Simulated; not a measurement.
**Fe_Mg in MgO (Fm-3m), charge +2**

Wanted: the geometry of Fe_Mg at charge +2 in MgO (Fm-3m), and the states that it brings. We take a cell of 54 host atoms with 1 Mg taken out and 1 Fe put in.

Method: plane-wave PAW DFT, r2SCAN; relaxation and single points of a defect supercell at fixed charge in a uniform background.

In doubt: on Fe and Co compounds r2SCAN can change the orbital order between nearby geometries, unless the shell is half filled, which bears on forces and vibrations.

### 1. The starting structure

The cell holds 54 atoms: 26 Mg, 27 O and 1 Fe. Cell: a = 8.925 Å, b = 8.925 Å, c = 8.925 Å, α = 60.0°, β = 60.0°, γ = 60.0°. It derives from MgO (space group Fm-3m). Nearest the centre at fractional (0.667, 0.667, 0.333): Fe51 at 0.00 Å, O28 at 2.10 Å, O44 at 2.10 Å, O32 at 2.10 Å, O34 at 2.10 Å, O46 at 2.10 Å, O50 at 2.10 Å, Mg9 at 2.98 Å. The cell carries charge +2.

Screening for the image-charge correction: ε∞ = 3.24, ε0 = 10.37, from a response run on this crystal (DFPT, PBEsol) at that run's own cell.

The cell's shortest repeat is 8.9 Å.

The total moment is held at 4 μB.

### 2. Relaxing the atoms, r2SCAN

Random displacements of about 0.05 Å break the site symmetry at the start, so that the relaxation can reach a distorted minimum if there is one. Forces are taken at one point at (¼, ¼, ¼). The cell holds 2 electrons fewer than the neutral one, with a uniform background that keeps it neutral on the whole. The moment is locked at 4 μB to get this spin state; other moments, where tried, are runs of their own.

qp2_M4.relax/input.yaml reads:

```yaml
crystal:
  lattice:
    - [0.0, 6.31124291, 6.31124291]
    - [6.31124291, 0.0, 6.31124291]
    - [6.31124291, 6.31124291, 0.0]
  atoms:
    - { symbol: Mg, position: [0.0, 0.0, 0.0] }
    - { symbol: O, position: [0.16666667, 0.16666667, 0.16666667] }
    - { symbol: Mg, position: [0.0, 0.0, 0.33333333] }
    - { symbol: O, position: [0.16666667, 0.16666667, 0.5] }
    - { symbol: Mg, position: [0.0, 0.0, 0.66666667] }
    - { symbol: O, position: [0.16666667, 0.16666667, 0.83333333] }
    - { symbol: Mg, position: [0.0, 0.33333333, 0.0] }
    - { symbol: O, position: [0.16666667, 0.5, 0.16666667] }
    - { symbol: Mg, position: [0.0, 0.33333333, 0.33333333] }
    - { symbol: O, position: [0.16666667, 0.5, 0.5] }
    - { symbol: Mg, position: [0.0, 0.33333333, 0.66666667] }
    - { symbol: O, position: [0.16666667, 0.5, 0.83333333] }
    - { symbol: Mg, position: [0.0, 0.66666667, 0.0] }
    - { symbol: O, position: [0.16666667, 0.83333333, 0.16666667] }
    - { symbol: Mg, position: [0.0, 0.66666667, 0.33333333] }
    - { symbol: O, position: [0.16666667, 0.83333333, 0.5] }
    - { symbol: Mg, position: [0.0, 0.66666667, 0.66666667] }
    - { symbol: O, position: [0.16666667, 0.83333333, 0.83333333] }
    - { symbol: Mg, position: [0.33333333, 0.0, 0.0] }
    - { symbol: O, position: [0.5, 0.16666667, 0.16666667] }
    - { symbol: Mg, position: [0.33333333, 0.0, 0.33333333] }
    - { symbol: O, position: [0.5, 0.16666667, 0.5] }
    - { symbol: Mg, position: [0.33333333, 0.0, 0.66666667] }
    - { symbol: O, position: [0.5, 0.16666667, 0.83333333] }
    - { symbol: Mg, position: [0.33333333, 0.33333333, 0.0] }
    - { symbol: O, position: [0.5, 0.5, 0.16666667] }
    - { symbol: Mg, position: [0.33333333, 0.33333333, 0.33333333] }
    - { symbol: O, position: [0.5, 0.5, 0.5] }
    - { symbol: Mg, position: [0.33333333, 0.33333333, 0.66666667] }
    - { symbol: O, position: [0.5, 0.5, 0.83333333] }
    - { symbol: Mg, position: [0.33333333, 0.66666667, 0.0] }
    - { symbol: O, position: [0.5, 0.83333333, 0.16666667] }
    - { symbol: Mg, position: [0.33333333, 0.66666667, 0.33333333] }
    - { symbol: O, position: [0.5, 0.83333333, 0.5] }
    - { symbol: Mg, position: [0.33333333, 0.66666667, 0.66666667] }
    - { symbol: O, position: [0.5, 0.83333333, 0.83333333] }
    - { symbol: Mg, position: [0.66666667, 0.0, 0.0] }
    - { symbol: O, position: [0.83333333, 0.16666667, 0.16666667] }
    - { symbol: Mg, position: [0.66666667, 0.0, 0.33333333] }
    - { symbol: O, position: [0.83333333, 0.16666667, 0.5] }
    - { symbol: Mg, position: [0.66666667, 0.0, 0.66666667] }
    - { symbol: O, position: [0.83333333, 0.16666667, 0.83333333] }
    - { symbol: Mg, position: [0.66666667, 0.33333333, 0.0] }
    - { symbol: O, position: [0.83333333, 0.5, 0.16666667] }
    - { symbol: Mg, position: [0.66666667, 0.33333333, 0.33333333] }
    - { symbol: O, position: [0.83333333, 0.5, 0.5] }
    - { symbol: Mg, position: [0.66666667, 0.33333333, 0.66666667] }
    - { symbol: O, position: [0.83333333, 0.5, 0.83333333] }
    - { symbol: Mg, position: [0.66666667, 0.66666667, 0.0] }
    - { symbol: O, position: [0.83333333, 0.83333333, 0.16666667] }
    - { symbol: Fe, position: [0.66666667, 0.66666667, 0.33333333], spin: 4.0 }
    - { symbol: O, position: [0.83333333, 0.83333333, 0.5] }
    - { symbol: Mg, position: [0.66666667, 0.66666667, 0.66666667] }
    - { symbol: O, position: [0.83333333, 0.83333333, 0.83333333] }
  host:
    repeats: [3, 3, 3]
    atoms:
      - { symbol: Mg, position: [0.0, 0.0, 0.0] }
      - { symbol: O, position: [0.5, 0.5, 0.5] }
total_charge: 2
basis:
  ecutwfc: 500
  xc_grid: 2
hamiltonian:
  xc: r2scan
  pseudopotentials: { kind: paw, paw: { folder: soft_1 } }
kpoints:
  mp_grid: { grid: [1, 1, 1], shift: [0.25, 0.25, 0.25] }
magnetization:
  spin_polarized: true
  initial_magnetization: 4
  spin_locking: { lock_magnetization: hard }
scf:
  occupations: { method: fixed }
  max_iter: 100
output:
  forces: true
  charged_corrections:
    epsilon: 3.24
    static_epsilon: 10.37
    defect_position: [0.666667, 0.666667, 0.333333]
relax:
  f_tol: 0.02
  max_steps: 80
  random_displacement: { amplitude: 0.05, seed: 3627 }
checkpoint:
  write: "../qp2_M4.relax.run"
  compress: false
  write_wavefunctions: true
  write_every: 100000
```

On the command line:

```bash
> dft run input.yaml --threads 8 --pin off --max-ram 15073MiB --backend cpu --events-out ev --progress --plain --runs-dir out
```

Numbers of over 12 decimals in the logs are rounded to 6 here.

What it wrote:

```text
[... repeated set-up lines and file paths are left out, and long positions are rounded to six places ...]
Warning: This run holds its total moment fixed (magnetization.spin_locking.lock_magnetization: hard) and mixes its density by anderson or broyden (scf.mixing.algorithm, typed or taken by auto). [...]
Engine: dft, aarch64-unknown-linux-gnu
Pseudopotentials: kind: paw
Pseudopotential: Mg, paw, valence charge 10, recommended cutoff 500 eV (meta_gga), soft_1/Mg.paw
Pseudopotential: O, paw, valence charge 6, recommended cutoff 500 eV (meta_gga), soft_1/O.paw
Pseudopotential: Fe, paw, valence charge 16, recommended cutoff 500 eV (meta_gga), soft_1/Fe.paw
Functional definition: r2SCAN
  parameter k0 = 0.174
  parameter k1 = 0.065
  parameter a1 = 4.9479
  exchange = r2scan_x(k0 = k0, k1 = k1, a1 = a1)
  correlation = r2scan_c
Crystal: 54 atoms, lattice volume = 502.776 Å³
Basis set: ecut = 500 eV, 12675 PW (Γ), exchange–correlation on 144×144×144 points (8 copies of the dense FFT grid, shifted against one another)
Bands: 274, of which v1, the nominal top of the filled ones, is band 218 counted from 1 (217 counted from 0)
Symmetry: 1 space group operations
k-points: 1
Non-local potential: Mg, projectors of the file, l = 0: 3, l = 1: 2, l = 2: 1
Non-local potential: O, projectors of the file, l = 0: 2, l = 1: 2, l = 2: 1
Non-local potential: Fe, projectors of the file, l = 0: 3, l = 1: 2, l = 2: 3, l = 3: 1
PAW form: soft (Blöchl's): semilocal exchange-correlation on the pseudo side does not see the compensation charge
PAW frozen core: Mg, regenerated for the run's functional (the file was generated under x = pbe(κ = 0.804, μ = 0.219515), c = pbe(β = 0.066725))
PAW frozen core: O, regenerated for the run's functional (the file was generated under x = pbe(κ = 0.804, μ = 0.219515), c = pbe(β = 0.066725))
PAW frozen core: Fe, regenerated for the run's functional (the file was generated under x = pbe(κ = 0.804, μ = 0.219515), c = pbe(β = 0.066725))
PAW one-centre angular grid: Mg, 302 points (default); XC on 224 Gauss nodes
PAW one-centre angular grid: O, 302 points (default); XC on 160 Gauss nodes
PAW one-centre angular grid: Fe, 590 points (default); XC on 160 Gauss nodes
Initial density: superposition of atomic densities (chi_scale 0.1, normalization cell, long waves kept (reshape's long-wave potential 0.06 eV rms))
Starting moments: Σ|m| = 4 μB on 1 of 54 sites
Initial wavefunctions: pseudopotential atomic-orbital guess
Functional: x = r2scan, c = r2scan; τ floored in thin density (d = 2e-4 eV/Å³)
SCF iter   1: F=—  HF=-70017.101284 eV  |F-HF|=—  |Δ(HF+E_count)|=         —  Δρ=4.73e-2 (↑4.72e-2 ↓4.73e-2)  dr2=2.63e1  dr2_τ=4.66e-1  dr2_m=1.47e-1  M=4.000 μB ∫|m|=4.471 μB  β_m=1.20  ethr=3.10e-3  ⟨swp⟩=5.0  Hψ=1556  notcnv=0  defer=104
preconditioner: auto → Resta (q_TF=auto, 2.664 Å⁻¹)  ε∞=3.1  [insulator: Δε(μ)=0.087 eV  Ē_g=16.809 eV  n_scr=168 (ndim 8)  ℏωp=24.6 eV  f_vac=0.000  ε∞_Penn≈3.1]
spin=Collinear: Resta preconditioning applied to the charge; magnetization (m = ρ↑ − ρ↓) channel mixes plain (no charge-response kernel on spin).
SCF iter   2: F=—  HF=-70021.502053 eV  |F-HF|=—  |Δ(HF+E_count)|=    4.40e0  Δρ=3.31e-2 (↑3.11e-2 ↓3.31e-2)  dr2=1.46e1  dr2_τ=1.04e-1  dr2_m=1.33e-1  M=4.000 μB ∫|m|=4.692 μB  β_m=1.20  ethr=3.10e-3  ⟨swp⟩=2.5  Hψ=1007  notcnv=0  defer=105  κ⁻¹=1.0e0(r=1)
SCF iter   3: F=—  HF=-70023.316836 eV  |F-HF|=—  |Δ(HF+E_count)|=    1.81e0  Δρ=2.67e-2 (↑2.67e-2 ↓2.36e-2)  dr2=7.41e0  dr2_τ=9.09e-2  dr2_m=3.01e-1  M=4.000 μB ∫|m|=5.733 μB  β_m=1.20  ethr=3.10e-3  ⟨swp⟩=2.0  Hψ=729  notcnv=0  defer=105  κ⁻¹=4.4e-1(r=2)
SCF iter   4: F=—  HF=-70025.199212 eV  |F-HF|=—  |Δ(HF+E_count)|=    1.88e0  Δρ=1.22e-2 (↑1.20e-2 ↓1.22e-2)  dr2=1.96e0  dr2_τ=3.04e-2  dr2_m=7.14e-3  M=4.000 μB ∫|m|=6.008 μB  β_m=1.20  ethr=1.70e-3  ⟨swp⟩=2.0  Hψ=1004  notcnv=0  defer=105  κ⁻¹=8.2e-2(r=3)
SCF iter   5: F=—  HF=-70026.573941 eV  |F-HF|=—  |Δ(HF+E_count)|=    1.37e0  Δρ=6.28e-3 (↑6.28e-3 ↓4.65e-3)  dr2=3.45e-1  dr2_τ=8.01e-3  dr2_m=2.57e-2  M=4.000 μB ∫|m|=5.986 μB  β_m=1.20  ethr=4.49e-4  ⟨swp⟩=2.0  Hψ=863  notcnv=0  defer=106  κ⁻¹=1.6e-2(r=4)
SCF iter   6: F=—  HF=-70026.780985 eV  |F-HF|=—  |Δ(HF+E_count)|=   2.07e-1  Δρ=3.25e-3 (↑3.16e-3 ↓3.25e-3)  dr2=9.74e-2  dr2_τ=2.38e-3  dr2_m=3.67e-3  M=4.000 μB ∫|m|=5.995 μB  β_m=1.20  ethr=7.91e-5  ⟨swp⟩=2.0  Hψ=956  notcnv=0  defer=107  κ⁻¹=8.9e-3(r=5)
SCF iter   7: F=—  HF=-70026.853289 eV  |F-HF|=—  |Δ(HF+E_count)|=   7.23e-2  Δρ=2.30e-3 (↑2.30e-3 ↓1.85e-3)  dr2=4.77e-2  dr2_τ=8.25e-4  dr2_m=2.27e-3  M=4.000 μB ∫|m|=6.017 μB  β_m=1.20  ethr=2.23e-5  ⟨swp⟩=2.0  Hψ=889  notcnv=0  defer=107  κ⁻¹=1.0e-3(r=6)
SCF iter   8: F=—  HF=-70026.865125 eV  |F-HF|=—  |Δ(HF+E_count)|=   1.18e-2  Δρ=1.18e-3 (↑1.18e-3 ↓1.06e-3)  dr2=1.11e-2  dr2_τ=2.60e-4  dr2_m=8.01e-4  M=4.000 μB ∫|m|=6.003 μB  β_m=1.20  ethr=1.10e-5  ⟨swp⟩=2.5  Hψ=768  notcnv=0  defer=108  κ⁻¹=7.6e-4(r=7)
SCF iter   9: F=—  HF=-70026.871359 eV  |F-HF|=—  |Δ(HF+E_count)|=   6.23e-3  Δρ=5.97e-4 (↑5.97e-4 ↓3.79e-4)  dr2=3.12e-3  dr2_τ=6.47e-5  dr2_m=2.35e-4  M=4.000 μB ∫|m|=6.008 μB  β_m=1.20  ethr=2.54e-6  ⟨swp⟩=2.0  Hψ=888  notcnv=0  defer=108  κ⁻¹=1.3e-4(r=8)
SCF iter  10: F=—  HF=-70026.873479 eV  |F-HF|=—  |Δ(HF+E_count)|=   2.12e-3  Δρ=2.23e-4 (↑2.23e-4 ↓2.14e-4)  dr2=4.02e-4  dr2_τ=1.39e-5  dr2_m=1.24e-5  M=4.000 μB ∫|m|=6.014 μB  β_m=1.20  ethr=7.15e-7  ⟨swp⟩=2.5  Hψ=704  notcnv=0  defer=108  κ⁻¹=3.3e-5(r=8)
SCF iter  11: F=—  HF=-70026.874124 eV  |F-HF|=—  |Δ(HF+E_count)|=   6.44e-4  Δρ=1.55e-4 (↑1.55e-4 ↓1.35e-4)  dr2=1.70e-4  dr2_τ=5.58e-6  dr2_m=5.86e-6  M=4.000 μB ∫|m|=6.011 μB  β_m=1.20  ethr=9.22e-8  ⟨swp⟩=2.0  Hψ=685  notcnv=0  defer=108  κ⁻¹=1.8e-5(r=8)
SCF iter  12: F=—  HF=-70026.874362 eV  |F-HF|=—  |Δ(HF+E_count)|=   2.38e-4  Δρ=7.84e-5 (↑7.68e-5 ↓7.84e-5)  dr2=4.52e-5  dr2_τ=1.63e-6  dr2_m=1.69e-6  M=4.000 μB ∫|m|=6.010 μB  β_m=1.20  ethr=3.91e-8  ⟨swp⟩=2.0  Hψ=885  notcnv=0  defer=108  κ⁻¹=3.2e-5(r=8)
SCF iter  13: F=—  HF=-70026.874453 eV  |F-HF|=—  |Δ(HF+E_count)|=   9.09e-5  Δρ=3.79e-5 (↑3.79e-5 ↓2.82e-5)  dr2=1.42e-5  dr2_τ=2.55e-7  dr2_m=6.28e-7  M=4.000 μB ∫|m|=6.009 μB  β_m=1.20  ethr=1.04e-8  ⟨swp⟩=2.0  Hψ=887  notcnv=0  defer=107  κ⁻¹=2.7e-5(r=8)
SCF iter  14: F=-70026.874459 eV  HF=-70026.874460 eV  |F-HF|=1.03e-7  |Δ(HF+E_count)|=   6.38e-6  Δρ=2.62e-5 (↑2.62e-5 ↓1.47e-5)  dr2=4.68e-6  dr2_τ=1.17e-7  dr2_m=5.62e-7  M=4.000 μB ∫|m|=6.008 μB  ethr=2.29e-9  ⟨swp⟩=3.0  Hψ=1428  notcnv=0
SCF 1 converged in 14 iterations: F = -70026.874459 eV  dr2 = 4.68e-6
[...]
SCF iter   2: F=—  HF=-70028.752107 eV  |F-HF|=—  |Δ(HF+E_count)|=   6.90e-5  Δρ=1.47e-4 (↑1.43e-4 ↓1.47e-4)  dr2=2.56e-4  dr2_τ=4.50e-6  dr2_m=1.48e-6  M=4.000 μB ∫|m|=4.318 μB  β_m=1.20  ethr=1.15e-7  ⟨swp⟩=2.0  Hψ=1026  notcnv=0  defer=108  κ⁻¹=1.0e0(r=1)
SCF iter   3: F=—  HF=-70028.752138 eV  |F-HF|=—  |Δ(HF+E_count)|=   3.13e-5  Δρ=9.39e-5 (↑9.23e-5 ↓9.39e-5)  dr2=1.08e-4  dr2_τ=1.86e-6  dr2_m=5.51e-7  M=4.000 μB ∫|m|=4.318 μB  β_m=1.20  ethr=5.88e-8  ⟨swp⟩=2.0  Hψ=540  notcnv=0  defer=100  κ⁻¹=6.0e-2(r=2)
SCF iter   4: F=—  HF=-70028.752192 eV  |F-HF|=—  |Δ(HF+E_count)|=   5.31e-5  Δρ=4.18e-5 (↑3.37e-5 ↓4.18e-5)  dr2=1.76e-5  dr2_τ=2.79e-7  dr2_m=1.16e-6  M=4.000 μB ∫|m|=4.317 μB  β_m=1.20  ethr=2.47e-8  ⟨swp⟩=2.0  Hψ=834  notcnv=0  defer=100  κ⁻¹=3.4e-2(r=3)
SCF iter   5: F=—  HF=-70028.752782 eV  |F-HF|=—  |Δ(HF+E_count)|=   5.91e-4  Δρ=1.39e-5 (↑1.39e-5 ↓1.38e-5)  dr2=1.92e-6  dr2_τ=3.61e-8  dr2_m=1.28e-8  M=4.000 μB ∫|m|=4.317 μB  β_m=1.20  ethr=4.05e-9  ⟨swp⟩=2.0  Hψ=825  notcnv=0  defer=100  κ⁻¹=1.9e-3(r=4)
SCF iter   6: F=—  HF=-70028.752783 eV  |F-HF|=—  |Δ(HF+E_count)|=   1.02e-6  Δρ=8.64e-6 (↑8.64e-6 ↓8.59e-6)  dr2=5.99e-7  dr2_τ=1.22e-8  dr2_m=3.10e-9  M=4.000 μB ∫|m|=4.317 μB  β_m=1.20  ethr=4.40e-10  ⟨swp⟩=2.0  Hψ=841  notcnv=0  defer=100  κ⁻¹=2.6e-4(r=5)
SCF iter   7: F=—  HF=-70028.752784 eV  |F-HF|=—  |Δ(HF+E_count)|=   2.83e-7  Δρ=4.28e-6 (↑4.25e-6 ↓4.28e-6)  dr2=1.66e-7  dr2_τ=3.63e-9  dr2_m=6.99e-10  M=4.000 μB ∫|m|=4.317 μB  β_m=1.20  ethr=1.37e-10  ⟨swp⟩=2.0  Hψ=821  notcnv=0  defer=100  κ⁻¹=1.2e-4(r=6)
SCF iter   8: F=-70028.752784 eV  HF=-70028.752784 eV  |F-HF|=1.30e-8  |Δ(HF+E_count)|=   9.42e-8  Δρ=1.24e-6 (↑1.24e-6 ↓1.19e-6)  dr2=1.74e-8  dr2_τ=4.44e-10  dr2_m=8.34e-11  M=4.000 μB ∫|m|=4.317 μB  ethr=2.29e-11  ⟨swp⟩=3.0  Hψ=1428  notcnv=0
SCF 7 converged in 8 iterations: F = -70028.752784 eV  dr2 = 1.74e-8
relax step   7: F+E_penalty+E_count = -70028.75278363 eV  Δ(F+E_penalty+E_count) = -1.055e-3 eV  max|allowed force component| = 1.403e-2 eV/Å  Δτ_max = 0.0049 Å  (8 SCF iters, accepted)
NSCF: frozen V_eff on 1 k-points
the band table was solved once a step of the walk had ended and its energy, with any forces and stress, was formed, with the checks that follow a solve (2229 applications of the Hamiltonian). They found nothing against the state; [...]
iter 1 solved again at ethr=3.96e-12 eV; its pass at ethr=3.10e-3 eV (dr2=1.73e-8 eV) is discarded
SCF iter   1: F=—  HF=-70028.752784 eV  |F-HF|=—  |Δ(HF+E_count)|=         —  Δρ=1.24e-6 (↑1.24e-6 ↓1.19e-6)  dr2=1.74e-8  dr2_τ=4.43e-10  dr2_m=8.33e-11  M=4.000 μB ∫|m|=4.317 μB  β_m=1.20  ethr=3.96e-12  ⟨swp⟩=1.0  Hψ=1528  notcnv=0
SCF iter   2: F=-70028.752784 eV  HF=-70028.752784 eV  |F-HF|=9.34e-9  |Δ(HF+E_count)|=   7.45e-9  Δρ=8.22e-7 (↑8.22e-7 ↓8.08e-7)  dr2=7.35e-9  dr2_τ=2.09e-10  dr2_m=5.08e-11  M=4.000 μB ∫|m|=4.317 μB  ethr=3.96e-12  ⟨swp⟩=2.0  Hψ=992  notcnv=0
SCF 8 converged in 2 iterations: F = -70028.752784 eV  dr2 = 7.35e-9
NSCF: frozen V_eff on 1 k-points
the band table was solved once a step of the walk had ended and its energy, with any forces and stress, was formed, with the checks that follow a solve (1584 applications of the Hamiltonian). They found nothing against the state; [...]
SCF converged after 2 iterations
Stability not checked: this state was not tested for a lower state beside it, because the mixer in use, unlike msr1, does not test its closes by its own steps (another_mixer; see scf.mixing.algorithm and scf.lower_state_search)
Magnetization: 4.0000 μB (220.0000 up, 216.0000 down)
Absolute magnetization: 4.3317 μB (∫|ρ↑−ρ↓|, with the PAW one-centre terms)
Spin contamination: 0.0813 ħ² per cell (⟨S²⟩ above its minimum at these occupations)
Per-site moments (μB) at R_I (Å): [(0.000162307, 0.848250), (0.000647672, 0.855948), (8.69193712141726e-6, 0.867610), [... 51 left out ...]
Free energy (F): -70028.752784 eV
Harris-Foulkes:  -70028.752784 eV  (|F-HF|=9.34e-9)
Internal energy: -70028.752784 eV  (E = F + TS)
E sigma→0 (E₀):  -70028.752784 eV
Fermi energy:    8.248447 (↑ 8.248447, ↓ 7.848281) eV
--- Per-component energies (eV) ---
  E_band       = -8475.239346
  E_kinetic    = 6820.293071
  E_local      = -47084.559750  (includes V_loc(G=0)·N_el)
  E_nonlocal   = 6747.380673
  E_hartree    = 15888.392632
  E_xc         = -2722.669179
  E_vxc        = -3926.214517  (∫ρ·V_xc dr)
  E_paw        = -13750.806766  (= ΣΔE_a)
  E_vpaw       = -3060.949808  (= ΣTr[D̂ρ^β])
  E_aug_tail   = 0.005815  (compensation charges beyond the density's cutoff)
  E_vtau       = 252.020095  (kinetic-family band-sum trace: ∫τ·v_τ [+ j·A + Jᵃ·Aᵃ] dr)
  E_ewald      = -35924.955987
  E_core_change = -1.833294  (= ΣΔE_core)
  E_smearing   = -0.000000  (= −TS)
  E_closure    = -0.000000  (closes the sum)
  E_deformation_potential = 36.999438  (in the stress; not in F)
  Σ components = -70028.752784   (vs F -70028.752784, Δ=0.00e0)
--- Forces (eV/Å), atoms counted from 1 ---
  atom   1  Mg     0.00223040     0.00111272     0.01073881
  atom   2  O     -0.00529656     0.00117939     0.00036788
  [... 25 atoms left out ...]
  atom  28  O     -0.00147441     0.00478403     0.01018198
  [... 3 atoms left out ...]
  atom  32  O     -0.00201189    -0.00013769     0.00010735
  [... 1 atom left out ...]
  atom  34  O      0.00388082    -0.00335218    -0.00125518
  atom  35  Mg     0.00342443    -0.00460722     0.00225869
  [... 8 atoms left out ...]
  atom  44  O     -0.00792147     0.00116646    -0.00157083
  [... 1 atom left out ...]
  atom  46  O     -0.00115535     0.01001956    -0.00245382
  atom  47  Mg     0.00545274    -0.00947999    -0.00554442
  [... 2 atoms left out ...]
  atom  50  O      0.00114444    -0.00474075    -0.01205190
  atom  51  Fe     0.00559160    -0.00195595     0.00053858
  [... 1 atom left out ...]
  atom  53  Mg     0.00683720    -0.00796338    -0.00208375
  [... 1 atom left out ...]
  max |Σ_I F_I| component: 1.78e-2 eV/Å
--- Charged-cell corrections in eV (Makov–Payne, q = +2.000 e, ε = 10.370) ---
  F (periodic)     = -70028.752784  (uncorrected; the corrections below are reported, never added to it)
  E_corr1          = +1.008752  (monopole, q²α_M/2εL)
  F Makov-Payne    = -70027.744032  (F + E_corr1; no measured alignment; for a localised charge, not one spread in a band: unchecked)
  no potential alignment in this run, which stands beside a crystal: run the host's input off dft write-host-input, and read the two finished runs by dft place-levels (neither reads a slab, a wire or a sheet, whose cell leaves a vacuum)
--- Band table (eV) ---
  k-point 0 ↑: bands = ["-86.4226", "-67.1022", "-67.1003", "-67.0995", [... 266 left out ...] "21.4972", "21.5109", "21.5768", "21.6933"]
  k-point 0 ↓: bands = ["-81.0973", "-67.1020", "-67.1001", "-67.0993", [... 266 left out ...] "21.5097", "21.5380", "21.6038", "21.7548"]
--- Relaxed structure (7 steps of the walk, 7 accepted, 0 SCFs on fresh bases) ---
  F+E_penalty+E_count = -70028.75278363 eV   max|allowed force component| = 1.403e-2 eV/Å
  atoms:
    - { symbol: Mg, position: [0.003432, 0.004060, -0.004073] }
    - { symbol: O, position: [0.162947, 0.170419, 0.165060] }
    [... 25 atoms left out ...]
    - { symbol: O, position: [0.514589, 0.515288, 0.485135] }
    [... 3 atoms left out ...]
    - { symbol: O, position: [0.499088, 0.834248, 0.165632] }
    [... 1 atom left out ...]
    - { symbol: O, position: [0.514930, 0.817872, 0.484000] }
    - { symbol: Mg, position: [0.329351, 0.666731, 0.670048] }
    [... 8 atoms left out ...]
    - { symbol: O, position: [0.817919, 0.516026, 0.181913] }
    [... 1 atom left out ...]
    - { symbol: O, position: [0.833680, 0.499704, 0.500172] }
    - { symbol: Mg, position: [0.670025, 0.329581, 0.670300] }
    [... 2 atoms left out ...]
    - { symbol: O, position: [0.818269, 0.818577, 0.180732] }
    - { symbol: Fe, position: [0.666495, 0.666855, 0.332962] }
    [... 1 atom left out ...]
    - { symbol: Mg, position: [0.670153, 0.663233, 0.670329] }
    [... 1 atom left out ...]
```

Elapsed: 2.9 min, on 8 threads of Arm Neoverse N1, shared host; peak memory 2.6 GiB.

(Continued in part 2 of 2.)

[Logs are printed without paths, hosts, clocks, repeated set-up lines and the standing remarks that a program may print on its own settings, such as how far it seeks lower states.]

[Hosts, paths, dates, database ids (printed as entryN), source tags and the programs' standing remarks are cut or masked in the printed files.]

[A defect's name tells the site on which it was built; relaxed atoms can leave that site.]

[For some hosts the program warned that the k-mesh of the response run may be too coarse for force constants and the static dielectric constant; such warnings are not shown here.]
